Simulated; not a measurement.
# How BeSe absorbs and reflects light, part 2 of 2

Wanted: where BeSe starts to absorb, how strongly, and its refractive index. The cell comes from an older database entry, whose edges can differ from later determinations, mostly by under a per cent.

DFT, PBE, plane-wave PAW, default files, scalar-relativistic, independent-particle optical response without local fields.

So far, electronic dielectric constant ε∞, mean over x, y and z (by symmetry where fewer were run): step 3 (spectrum) 6.52.

The database entry behind the starting cell differs from later determinations by our own check (about 1.3 % short), so it need not match the best structure at ambient conditions.

**4. Static response with local fields**

A static field by perturbation theory: the induced potential is included, and the Born charges come with it.

This step: DFT, PBE, plane-wave PAW, default files, scalar-relativistic, static field response by perturbation theory with local fields.

Contents of input.yaml:

```yaml
crystal:
  lattice:
    - [0.0, 2.535, 2.535]
    - [2.535, 0.0, 2.535]
    - [2.535, 2.535, 0.0]
  atoms:
    - { symbol: Se, position: [0.75, 0.75, 0.75] }
    - { symbol: Be, position: [0.0, 0.0, 0.0] }
kpoints:
  mp_grid: { grid: [8, 8, 8] }
scf:
  occupations: { method: fixed }
hamiltonian:
  xc: pbe
  pseudopotentials: { kind: paw }
dielectric: {}
```

Started as:

```console
$ dft run input.yaml --threads 4 --pin off --max-ram 8192MiB --backend cpu --events-out ev --progress --plain --runs-dir out
```

Numbers of over 12 decimals in the logs are rounded to 6 here.

The log of the run:

```text
[...]
Crystal: 2 atoms, lattice volume = 32.581 Å³
Basis set: ecut = 420 eV, 609 PW (Γ), exchange–correlation on 48×48×48 points (8 copies of the dense FFT grid, shifted against one another)
Bands: 13, of which v1, the nominal top of the filled ones, is band 9 counted from 1 (8 counted from 0)
Symmetry: 24 space group operations
k-points: 95 of 512 (irreducible under 4 space group operations, time reversal used)
[...]
SCF iter   1: F=—  HF=-5563.403503 eV  |F-HF|=—  |Δ(HF+E_count)|=         —  Δρ=5.01e-4  dr2=5.37e-5  ethr=1.77e-3  ⟨swp⟩=5.0  Hψ=6517  notcnv=0  defer=155
[...]
SCF iter   7: F=-5563.403514 eV  HF=-5563.403514 eV  |F-HF|=1.09e-11  |Δ(HF+E_count)|=  1.55e-11  Δρ=1.56e-7  dr2=1.18e-11  ethr=1.00e-12  ⟨swp⟩=4.0  Hψ=4694  notcnv=0
SCF 1 converged in 7 iterations: F = -5563.403514 eV  dr2 = 1.18e-11
[...]
DFPT response loops at Γ: preconditioner auto → none (the input reference at scf.mixing.eps_inf says where Resta's filter doesn't serve); β = 0.50; Broyden in place of MSR1
── the response to a field inside a basis, on 8×8×8 k-points: an SCF that follows is theirs, and a resumed run solves both again ──
Bands: 10, of which v1, the nominal top of the filled ones, is band 9 counted from 1 (8 counted from 0)
k-points: 60 of 512 (irreducible under 6 space group operations, time reversal used)
[...]
Eigensolver: Dense (60 Hₖ)
SCF iter   1: F=—  HF=-5563.402564 eV  |F-HF|=—  |Δ(HF+E_count)|=         —  Δρ=7.49e-5  dr2=5.12e-7  ethr=1.00e-1
[...]
SCF iter   3: F=-5563.402565 eV  HF=-5563.402565 eV  |F-HF|=5.85e-8  |Δ(HF+E_count)|=   4.68e-7  Δρ=1.43e-5  dr2=2.31e-8  ethr=8.24e-10
SCF 1 converged in 3 iterations: F = -5563.402565 eV  dr2 = 2.31e-8
[...]
SCF converged after 7 iterations
Free energy (F): -5563.403514 eV
[...]
Internal energy: -5563.403514 eV  (E = F + TS)
E sigma→0 (E₀):  -5563.403514 eV
Fermi energy:    7.557389 eV
[...]
--- Band table (eV; the first three rows and the last of 95) ---
  k-point 0: bands = [... 5 lower, -6.5331, 7.5574, 7.5574, 7.5574, 12.2522, 12.5712, 12.5712, 12.5712]
  k-point 1: bands = [... 5 lower, -6.3696, 6.1921, 7.3309, 7.3309, 12.2837, 12.9413, 12.9413, 13.9370]
  k-point 2: bands = [... 5 lower, -5.9222, 4.0054, 6.8904, 6.8904, 12.1859, 13.5084, 13.5084, 16.1998]
  k-point 94: bands = [... 5 lower, -4.5382, 2.9728, 3.5209, 4.0552, 13.7535, 14.8454, 14.9483, 15.8374]
--- Dielectric response (ions clamped): 3 representative field directions + reference, inside a basis on a mesh of 512 k-points (Σ response iterations 15) ---
  ε∞ (high-frequency dielectric tensor):
        6.082991    -0.000000    -0.000000
       -0.000000     6.082991     0.000000
       -0.000000     0.000000     6.082991
  Born effective charges Z* (e; rows j = field, columns β = displacement):
    site 0:
        -1.47912   -0.00000    0.00000
         0.00000   -1.47912   -0.00000
        -0.00000    0.00000   -1.47912
    site 1:
         1.47912    0.00000   -0.00000
        -0.00000    1.47912    0.00000
         0.00000   -0.00000    1.47912
  Z* charge neutrality: 3.919e-5 e pre-enforcement
  solved inside a basis spanned on kpoints, on 8×8×8 k-points, its susceptibility summed on 12×12×12: ε∞ is read to err by 1.6e-2, Z* by 1.7e-2 e (field_mesh: kpoints solves on kpoints); Z* is corrected for what the basis lacks
```

The job ended after 10 s (4 threads of Arm Neoverse V1, shared host; peak memory 0.43 GiB; 37 s of CPU time).

This step gave:

| Property | Result |
| --- | --- |
| electronic dielectric constant ε∞, mean over x, y and z (by symmetry where fewer were run) | 6.083 |

ε∞ with local fields:

```
6.08 0.00 0.00
0.00 6.08 0.00
0.00 0.00 6.08
```

Diagonal elements. Born, by row:

```
atom  Z*xx (e)  Z*yy (e)  Z*zz (e)
 Se1    -1.479    -1.479    -1.479
 Be2     1.479     1.479     1.479
```

Mean Born charges are Se -1.48 and Be +1.48, against formal valences of -2 and +2. They fall short of the ionic values, as in covalent bonds.

**5. Outcome**

```
gap on the path                                                                                                                : 2.54 eV
least direct gap on the path                                                                                                   : 4.69 eV
electronic dielectric constant ε∞, mean over x, y and z (by symmetry where fewer were run) (independent particles)             : 6.52
absorption onset, first axis (α over 10⁴ cm⁻¹, or the direct gap if that lies higher)                                          : 4.69 eV
main peak of Im epsilon, first axis                                                                                            : 6.31 eV
electronic dielectric constant ε∞, mean over x, y and z (by symmetry where fewer were run) (static response with local fields) : 6.08
```

In words: At this level (PBE, independent particles) BeSe has ε∞ = 6.52 (6.08 with local fields) and n = 2.57 at 1550 nm; absorption sets in near 4.7 eV, and Im ε peaks at 6.3 eV. The gap is indirect (2.54 eV), so absorption without phonons can begin only at the direct gap of 4.69 eV. Lines 0.15 eV wide carry a tail of absorption under the direct gap, past the threshold already at 4.60 eV. Absorption passes 10⁴ cm⁻¹ from the direct gap on, 4.69 eV, in the ultraviolet, so the visible is passed, but for phonon-assisted absorption over the indirect gap, which is left out. Distinct maxima of Im ε, read by a parabola through the highest points, lie at 6.31 eV (28) and 7.14 eV (14). The f-sum over the summed bands holds 8.4 of the cell's 18 electrons outside the frozen cores, 12 of which lie in bands more than 12 eV below the Fermi level, whose transitions come at higher energies. Up to 20 eV the strength has a mean oscillator energy of 7.5 eV, close to the main peak. A film 1 µm thick would pass 65 % of daylight and look colourless, dimmed by reflection in transmission (x = 0.315, y = 0.332). With local fields and the functional's kernel the static response is 6.08 against 6.52 for independent particles (-7 %). In the base spectrum excitons and phonon-assisted transitions are missing, and so are local fields; PBE gaps are as a rule too small, which pulls the onset down and ε∞ up. In the base run ε includes the program's bounded estimate of what the bands above those summed add.

[Logs are printed without paths, hosts, clocks, repeated set-up lines and the standing remarks that a program may print on its own settings, such as how far it seeks lower states.]

[Hosts, paths, dates, database ids (printed as entryN), source tags and the programs' standing remarks are cut or masked in the printed files.]
